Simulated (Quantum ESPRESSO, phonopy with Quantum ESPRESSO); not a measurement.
# NaCl (Fm-3m): a volume series of phonon spectra, part 6 of 8

Which modes of NaCl drive its thermal expansion?

Measurements to reproduce:
- volume expansion coefficient 121.2 1e-6/K near room temperature (given in “Descriptors for thermal expansion in solids”, 2017, arXiv:1701.03966)
- volume expansion coefficient 119.1 1e-6/K and heat capacity C_P per formula unit 50.54 J/mol/K near room temperature (given in “High-Throughput Prediction of Finite-Temperature Properties using the Quasi-Harmonic Approximation”, 2016, arXiv:1603.06924)

Quantum ESPRESSO 7.5; DFT PBEsol, scalar-relativistic, plane waves, PseudoDojo norm-conserving pseudopotentials.

So far, highest frequency (cm⁻¹): step 8 (phonons, V/V0 1) 259.

The database entry behind the starting cell differs from later determinations by our own check (an axis about 0.4 % short against later determinations), so it need not match the best structure at ambient conditions.

**9. Self-consistent run, V/V0 1.015**

A tight ground state at this cell gives the energy of this member; its pressure is the stress at this cutoff, which can carry an offset from the finite basis.

This step: DFT PBEsol, scalar-relativistic, plane waves, PseudoDojo norm-conserving pseudopotentials (Quantum ESPRESSO 7.5).

System of this step: NaCl. The structure is cubic, space group Fm-3m (No. 225). The conventional cell has a = 5.632 Å, b = 5.632 Å, c = 5.632 Å, α = 90.00°, β = 90.00°, γ = 90.00°. Nearest to Na lie 6 Cl at 2.82 Å. Nearest to Cl lie 6 Na at 2.82 Å. Farther neighbours and most contacts between anions are not listed.

File scf.in:

```
 &control
    calculation='scf',
    prefix='x',
    outdir='./tmp',
    pseudo_dir='./pseudo',
    tprnfor=.true.,
    tstress=.true.,
 /
 &system
    ibrav=0,
    nat=2,
    ntyp=2,
    ecutwfc=88.0,
    occupations='fixed',
    nbnd=10,
 /
 &electrons
    conv_thr=1.0d-12,
    mixing_beta=0.7,
    electron_maxstep=100,
 /
ATOMIC_SPECIES
 Na     22.9898  Na.upf
 Cl     35.4500  Cl.upf
CELL_PARAMETERS angstrom
     0.000000000    2.815778608    2.815778608
     2.815778608    0.000000000    2.815778608
     2.815778608    2.815778608    0.000000000
ATOMIC_POSITIONS crystal
 Na     0.000000000   0.000000000   0.000000000
 Cl     0.500000000   0.500000000   0.500000000
K_POINTS automatic
 8 8 8 0 0 0
```

Command:

```bash
> OMP_NUM_THREADS=1 mpirun -n 8 pw.x -nk 8 -in scf.in > scf.out
```

Output:

```text
[banner, memory and clock lines left out]
Program PWSCF v.7.5

     Message from routine setup:
     using ibrav=0 with symmetry is DISCOURAGED, use correct ibrav instead

     G-vector sticks info

     bravais-lattice index     =            0
     lattice parameter (alat)  =       7.5251  a.u.
     unit-cell volume          =     301.3159 (a.u.)^3
     number of atoms/cell      =            2
     number of atomic types    =            2
     number of electrons       =        16.00
[...]
atom    2 type  2   force =     0.00000000    0.00000000   -0.00000000

     Total force =     0.000000     Total SCF correction =     0.000000

     Computing stress (Cartesian axis) and pressure

          total   stress  (Ry/bohr**3)                   (kbar)     P=       -3.71
  -0.00002520  -0.00000000  -0.00000000           -3.71       -0.00       -0.00
  -0.00000000  -0.00002520  -0.00000000           -0.00       -3.71       -0.00
  -0.00000000  -0.00000000  -0.00002520           -0.00       -0.00       -3.71

     XML data file, charge density, pseudopotentials, collected wavefunctions
[key lines of the parts left out:]
!    total energy              =    -124.24671989 Ry
convergence has been achieved in  11 iterations
```

It took 4.2 s on 8 MPI ranks of Arm Neoverse V2, shared host; 33 s of CPU time.

At this level the gap is 4.95 eV on the k-mesh of the self-consistent run, which can miss the band edges.

**10. Born charges and dielectric tensor**

In a polar crystal the Born charges and ε∞ give the long-range dipole term that a finite supercell misses. They are those of this k-mesh and were not tested on a denser one; where the gap is small they converge slowly, and the LO modes with them.

File ph.in:

```
phonons
 &inputph
    prefix='x',
    outdir='./tmp',
    fildyn='x.dyn',
    tr2_ph=1.0d-18,
    epsil=.true.,
 /
0.000000000 0.000000000 0.000000000
```

scf.in is that of step 9.

Command:

```bash
> OMP_NUM_THREADS=1 mpirun -n 8 ph.x -nk 8 -in ph.in > ph.out
```

Output:

```text
[banner, memory and clock lines left out]
Program PHONON v.7.5

     ./tmp/x.save/

     IMPORTANT: XC functional enforced from input :
     Exchange-correlation= PBESOL
                           (   1   4  10   8   0   0   0)
     Any further DFT definition will be discarded
     Please, verify this is what you really want

     G-vector sticks info

     Reading collected, re-writing distributed wavefunctions in ./tmp/

     Number and degeneracy of irreps per q-point
       N         xq(1)         xq(2)         xq(3)   N irreps
[...]
freq (    1) =       1.087696 [THz] =      36.281649 [cm-1]
     freq (    2) =       1.087696 [THz] =      36.281649 [cm-1]
     freq (    3) =       1.087696 [THz] =      36.281649 [cm-1]
     freq (    4) =       5.016827 [THz] =     167.343326 [cm-1]
     freq (    5) =       5.016827 [THz] =     167.343326 [cm-1]
     freq (    6) =       5.016827 [THz] =     167.343326 [cm-1]
 **************************************************************************

     Mode symmetry, O_h (m-3m)  point group:

     freq (   1-   3) =         36.3  [cm-1]   --> T_1u G_15  G_4- I
     freq (   4-   6) =        167.3  [cm-1]   --> T_1u G_15  G_4- I
```

The job ended after 60 s (8 MPI ranks; 7.9 min of CPU time).

The Born charges sum to zero within 2.1e-4 e; the rest is removed before use. Acoustic frequencies in this log differ from zero by the error of the sum rule, which ph.x does not impose. This version of ph.x has a suspected fault in its gradient-corrected response, so the tensors carry some doubt.

**11. A displaced supercell**

One atom (for the harmonic constants) or a pair of atoms (for the cubic ones) is moved by a few hundredths of an ångström; the forces on all atoms give a column of force constants. The threshold is tight because the forces are small.

System of this step: NaCl. It takes space group Imm2 (No. 44, orthorhombic). Conventional cell: a = 7.964 Å, b = 11.263 Å, c = 7.964 Å, α = 90.00°, β = 90.00°, γ = 90.00°. Na has 6 Cl at 2.80 to 2.83 Å nearest. Na has 6 Cl at 2.82 Å nearest. Nearest to Na lie 6 Cl at 2.82 Å. Cl has 6 Na at 2.82 Å nearest. Farther neighbours and most contacts between anions are not listed.

File disp-00001.in:

```
 &control
    calculation='scf',
    prefix='x',
    outdir='./tmp',
    pseudo_dir='./pseudo',
    tprnfor=.true.,
    disk_io='none',
 /
 &system
    ibrav=0,
    nat=16,
    ntyp=2,
    ecutwfc=88.0,
    occupations='fixed',
    nbnd=66,
 /
 &electrons
    conv_thr=1.0d-11,
    mixing_beta=0.7,
    electron_maxstep=100,
 /
ATOMIC_SPECIES
 Na     22.9898  Na.upf
 Cl     35.4500  Cl.upf
CELL_PARAMETERS angstrom
     0.000000000    5.631557217    5.631557217
     5.631557217    0.000000000    5.631557217
     5.631557217    5.631557217    0.000000000
ATOMIC_POSITIONS crystal
 Na     0.002511230   0.000000000   0.000000000
 Na     0.500000000   0.000000000   0.000000000
 Na     0.000000000   0.500000000   0.000000000
 Na     0.500000000   0.500000000   0.000000000
 Na     0.000000000   0.000000000   0.500000000
 Na     0.500000000   0.000000000   0.500000000
 Na     0.000000000   0.500000000   0.500000000
 Na     0.500000000   0.500000000   0.500000000
 Cl     0.250000000   0.250000000   0.250000000
 Cl     0.750000000   0.250000000   0.250000000
 Cl     0.250000000   0.750000000   0.250000000
 Cl     0.750000000   0.750000000   0.250000000
 Cl     0.250000000   0.250000000   0.750000000
 Cl     0.750000000   0.250000000   0.750000000
 Cl     0.250000000   0.750000000   0.750000000
 Cl     0.750000000   0.750000000   0.750000000
K_POINTS automatic
 3 3 3 0 0 0
```

Command:

```bash
> OMP_NUM_THREADS=1 mpirun -n 4 pw.x -nk 4 -in disp-00001.in > disp-00001.out
```

Output:

```text
[banner, memory and clock lines left out]
Program PWSCF v.7.5

     Message from routine setup:
     using ibrav=0 with symmetry is DISCOURAGED, use correct ibrav instead

     G-vector sticks info

     bravais-lattice index     =            0
     lattice parameter (alat)  =      15.0502  a.u.
     unit-cell volume          =    2410.5276 (a.u.)^3
     number of atoms/cell      =           16
     number of atomic types    =            2
     number of electrons       =       128.00
[...]
atom    1 type  1   force =    -0.00000000   -0.00129636   -0.00129636
     atom    2 type  1   force =    -0.00000000    0.00028436    0.00028436
     atom    3 type  1   force =     0.00021579   -0.00000256    0.00006854
[...]
atom   15 type  2   force =     0.00000177    0.00005730    0.00005730
     atom   16 type  2   force =     0.00000052   -0.00000146   -0.00000146

     Total force =     0.002061     Total SCF correction =     0.000000
     Message from routine punch:
     Nothing written, as per user request (disk_io='none')
[key lines of the parts left out:]
!    total energy              =    -993.97370644 Ry
convergence has been achieved in  12 iterations
```

It took 2 min on 4 MPI ranks.

**12. Lattice dynamics at this volume, V/V0 1.015**

This step: DFT PBEsol, scalar-relativistic, plane waves, PseudoDojo norm-conserving pseudopotentials (phonopy with Quantum ESPRESSO 4.10.0 / 7.5).

Elapsed: 2 min, on 8 threads.

Phonopy, LO-TO term from ph.x's tensors. The phonon branches at the labelled points (cm⁻¹):

```tsv
point	branch 1	branch 2	branch 3	branch 4	branch 5	branch 6
Γ	0	0	0	167	167	255
halfway	69	69	132	176	176	212
X	93	93	144	177	177	186
halfway	94	105	140	174	179	187
U	100	130	130	166	184	187
jump to K	100	130	130	166	184	187
halfway	78	97	126	147	179	230
Γ	0	0	0	167	167	255
halfway	76	76	110	160	160	244
L	111	111	150	150	168	224
halfway	110	116	148	158	174	205
W	120	120	129	164	185	185
halfway	101	110	137	172	180	187
X	93	93	144	177	177	186
```

The phonon branches as a text plot (rows in cm⁻¹):

```
    250 |**                        **********
    239 |  **                    **          **
    228 |    *                  *              *****
    218 |                     **                    **
    207 |     **                                      *
    196 |       **          **                         *
    186 |          *************                        *********
    175 |  **************       *****                 **     ****
    165 |**              **        **********   ****** ******
    154 |       *****      ***   **          **********
    143 |            ****  ******                     **      ***
    133 |     **         **                  **         *** **
    122 |                * *    *                      ******
    112 |               *   ****            *   *********  ***
    101 |    *        ******    ***            *             ***
     90 |         ******      **             **                **
     80 |       **              ***        **
     69 |  ** **                   **
     58 |    *                   **      ***
     48 |                          **
     37 | ***                      ***   **
     27 |                            *  *
     16 | *                             *
      5 |*                            **
         Γ           X  U|K            Γ         L        W     X
```

No mode is imaginary beyond numerical noise along the path. The highest zone-centre mode (no LO–TO term) moved by -3.4 % for a volume change of +1.5 %.

The time given is that of the 2 pw.x runs on displaced cells behind this step.

**13. Self-consistent run, V/V0 0.985**

A tight ground state at this cell gives the energy of this member; its pressure is the stress at this cutoff, which can carry an offset from the finite basis.

This step: DFT PBEsol, scalar-relativistic, plane waves, PseudoDojo norm-conserving pseudopotentials (Quantum ESPRESSO 7.5).

System of this step: NaCl. It takes space group Fm-3m (No. 225, cubic). Conventional cell: a = 5.576 Å, b = 5.576 Å, c = 5.576 Å, α = 90.00°, β = 90.00°, γ = 90.00°. Na has 6 Cl at 2.79 Å nearest. Nearest to Cl lie 6 Na at 2.79 Å. Farther neighbours and most contacts between anions are not listed.

scf.in, as its differences from that of step 10:

```diff
@@ -25,5 +25,5 @@
 CELL_PARAMETERS angstrom
-     0.000000000    2.815778608    2.815778608
-     2.815778608    0.000000000    2.815778608
-     2.815778608    2.815778608    0.000000000
+     0.000000000    2.787759052    2.787759052
+     2.787759052    0.000000000    2.787759052
+     2.787759052    2.787759052    0.000000000
 ATOMIC_POSITIONS crystal
```

Command:

```bash
> OMP_NUM_THREADS=1 mpirun -n 8 pw.x -nk 8 -in scf.in > scf.out
```

Output:

```text
[banner, memory and clock lines left out]
Program PWSCF v.7.5

     Message from routine setup:
     using ibrav=0 with symmetry is DISCOURAGED, use correct ibrav instead

     G-vector sticks info

     bravais-lattice index     =            0
     lattice parameter (alat)  =       7.4502  a.u.
     unit-cell volume          =     292.4101 (a.u.)^3
     number of atoms/cell      =            2
     number of atomic types    =            2
     number of electrons       =        16.00
[...]
atom    2 type  2   force =     0.00000000    0.00000000   -0.00000000

     Total force =     0.000000     Total SCF correction =     0.000000

     Computing stress (Cartesian axis) and pressure

          total   stress  (Ry/bohr**3)                   (kbar)     P=        4.06
   0.00002759   0.00000000   0.00000000            4.06        0.00        0.00
   0.00000000   0.00002759   0.00000000            0.00        4.06        0.00
   0.00000000   0.00000000   0.00002759            0.00        0.00        4.06

     XML data file, charge density, pseudopotentials, collected wavefunctions
[key lines of the parts left out:]
!    total energy              =    -124.24671444 Ry
convergence has been achieved in  10 iterations
```

Elapsed: 3.9 s, on 8 MPI ranks.

The run ends at a pressure of 0.41 GPa.

**14. Zone-centre response**

In a polar crystal the Born charges and ε∞ give the long-range dipole term that a finite supercell misses. They are those of this k-mesh and were not tested on a denser one; where the gap is small they converge slowly, and the LO modes with them.

ph.in is that of step 10.

scf.in is that of step 13.

Command:

```bash
> OMP_NUM_THREADS=1 mpirun -n 8 ph.x -nk 8 -in ph.in > ph.out
```

Output:

```text
[banner, memory and clock lines left out]
Program PHONON v.7.5

     ./tmp/x.save/

     IMPORTANT: XC functional enforced from input :
     Exchange-correlation= PBESOL
                           (   1   4  10   8   0   0   0)
     Any further DFT definition will be discarded
     Please, verify this is what you really want

     G-vector sticks info

     Reading collected, re-writing distributed wavefunctions in ./tmp/

     Number and degeneracy of irreps per q-point
       N         xq(1)         xq(2)         xq(3)   N irreps
[...]
freq (    1) =       1.069968 [THz] =      35.690294 [cm-1]
     freq (    2) =       1.069968 [THz] =      35.690294 [cm-1]
     freq (    3) =       1.069968 [THz] =      35.690294 [cm-1]
     freq (    4) =       5.370710 [THz] =     179.147587 [cm-1]
     freq (    5) =       5.370710 [THz] =     179.147587 [cm-1]
     freq (    6) =       5.370710 [THz] =     179.147587 [cm-1]
 **************************************************************************

     Mode symmetry, O_h (m-3m)  point group:

     freq (   1-   3) =         35.7  [cm-1]   --> T_1u G_15  G_4- I
     freq (   4-   6) =        179.1  [cm-1]   --> T_1u G_15  G_4- I
```

It took 59 s on 8 MPI ranks; 7.8 min of CPU time.

ε∞:

```
2.59 0.00 0.00
0.00 2.59 0.00
0.00 0.00 2.59
```

The Born charges sum to zero within 2.2e-4 e; the rest is removed before use. Acoustic frequencies in this log differ from zero by the error of the sum rule, which ph.x does not impose. This version of ph.x has a suspected fault in its gradient-corrected response, so the tensors carry some doubt.

**15. Forces on a displaced cell**

One atom (for the harmonic constants) or a pair of atoms (for the cubic ones) is moved by a few hundredths of an ångström; the forces on all atoms give a column of force constants. The threshold is tight because the forces are small.

System of this step: NaCl. Symmetry: Imm2, No. 44, orthorhombic system. The conventional cell has a = 7.885 Å, b = 11.151 Å, c = 7.885 Å, α = 90.00°, β = 90.00°, γ = 90.00°. Na has 6 Cl at 2.77 to 2.80 Å nearest. Nearest to Na lie 6 Cl at 2.79 Å. Na has 6 Cl at 2.79 Å nearest. Nearest to Cl lie 6 Na at 2.79 Å. Farther neighbours and most contacts between anions are not listed.

disp-00001.in, as its differences from that of step 11:

```diff
@@ -25,7 +25,7 @@
 CELL_PARAMETERS angstrom
-     0.000000000    5.631557217    5.631557217
-     5.631557217    0.000000000    5.631557217
-     5.631557217    5.631557217    0.000000000
+     0.000000000    5.575518104    5.575518104
+     5.575518104    0.000000000    5.575518104
+     5.575518104    5.575518104    0.000000000
 ATOMIC_POSITIONS crystal
- Na     0.002511230   0.000000000   0.000000000
+ Na     0.002536470   0.000000000   0.000000000
  Na     0.500000000   0.000000000   0.000000000
```

Command:

```bash
> OMP_NUM_THREADS=1 mpirun -n 4 pw.x -nk 4 -in disp-00001.in > disp-00001.out
```

Output:

```text
[banner, memory and clock lines left out]
Program PWSCF v.7.5

     Message from routine setup:
     using ibrav=0 with symmetry is DISCOURAGED, use correct ibrav instead

     G-vector sticks info

     bravais-lattice index     =            0
     lattice parameter (alat)  =      14.9004  a.u.
     unit-cell volume          =    2339.2804 (a.u.)^3
     number of atoms/cell      =           16
     number of atomic types    =            2
     number of electrons       =       128.00
[...]
atom    1 type  1   force =     0.00000000   -0.00141505   -0.00141505
     atom    2 type  1   force =    -0.00000000    0.00029070    0.00029070
     atom    3 type  1   force =     0.00021998   -0.00000401    0.00007069
[...]
atom   15 type  2   force =     0.00000223    0.00005149    0.00005149
     atom   16 type  2   force =     0.00000050   -0.00000201   -0.00000201

     Total force =     0.002256     Total SCF correction =     0.000001
     Message from routine punch:
     Nothing written, as per user request (disk_io='none')
[key lines of the parts left out:]
!    total energy              =    -993.97365789 Ry
convergence has been achieved in  12 iterations
```

Run time: 2 min. Hardware: 4 MPI ranks.

**16. Phonons, V/V0 0.985**

This step: DFT PBEsol, scalar-relativistic, plane waves, PseudoDojo norm-conserving pseudopotentials (phonopy with Quantum ESPRESSO 4.10.0 / 7.5).

Run time: 2 min. Hardware: 8 threads.

No mode is imaginary beyond numerical noise along the path. The highest zone-centre mode (no LO–TO term) moved by +3.5 % for a volume change of -1.5 %.

The time given is that of the 2 pw.x runs on displaced cells behind this step.

**17. Self-consistent run, V/V0 1.03**

A tight ground state at this cell gives the energy of this member; its pressure is the stress at this cutoff, which can carry an offset from the finite basis.

This step: DFT PBEsol, scalar-relativistic, plane waves, PseudoDojo norm-conserving pseudopotentials (Quantum ESPRESSO 7.5).

System of this step: NaCl. It takes space group Fm-3m (No. 225, cubic). Conventional cell: a = 5.659 Å, b = 5.659 Å, c = 5.659 Å, α = 90.00°, β = 90.00°, γ = 90.00°. Nearest to Na lie 6 Cl at 2.83 Å. Nearest to Cl lie 6 Na at 2.83 Å. Farther neighbours and most contacts between anions are not listed.

scf.in, as its differences from that of step 14:

```diff
@@ -25,5 +25,5 @@
 CELL_PARAMETERS angstrom
-     0.000000000    2.787759052    2.787759052
-     2.787759052    0.000000000    2.787759052
-     2.787759052    2.787759052    0.000000000
+     0.000000000    2.829581665    2.829581665
+     2.829581665    0.000000000    2.829581665
+     2.829581665    2.829581665    0.000000000
 ATOMIC_POSITIONS crystal
```

Command:

```bash
> OMP_NUM_THREADS=1 mpirun -n 8 pw.x -nk 8 -in scf.in > scf.out
```

Output:

```text
[banner, memory and clock lines left out]
Program PWSCF v.7.5

     Message from routine setup:
     using ibrav=0 with symmetry is DISCOURAGED, use correct ibrav instead

     G-vector sticks info

     bravais-lattice index     =            0
     lattice parameter (alat)  =       7.5620  a.u.
     unit-cell volume          =     305.7689 (a.u.)^3
     number of atoms/cell      =            2
     number of atomic types    =            2
     number of electrons       =        16.00
[...]
atom    2 type  2   force =    -0.00000000   -0.00000000    0.00000000

     Total force =     0.000000     Total SCF correction =     0.000000

     Computing stress (Cartesian axis) and pressure

          total   stress  (Ry/bohr**3)                   (kbar)     P=       -7.12
  -0.00004841  -0.00000000  -0.00000000           -7.12       -0.00       -0.00
  -0.00000000  -0.00004841  -0.00000000           -0.00       -7.12       -0.00
  -0.00000000  -0.00000000  -0.00004841           -0.00       -0.00       -7.12

     XML data file, charge density, pseudopotentials, collected wavefunctions
[key lines of the parts left out:]
!    total energy              =    -124.24655598 Ry
convergence has been achieved in  11 iterations
```

Elapsed: 4.2 s, on 8 MPI ranks; 33 s of CPU time.

The run ends at a pressure of -0.71 GPa.

(Part 6 of 8 ends here.)

[Logs are printed without paths, hosts, clocks, repeated set-up lines and the standing remarks that a program may print on its own settings, such as how far it seeks lower states.]

[Hosts, paths, dates, database ids (printed as entryN), source tags and the programs' standing remarks are cut or masked in the printed files.]

[A step with changed settings may run another functional than the one named; its input shows which.]

[Of the runs on displaced cells, only some may be shown.]
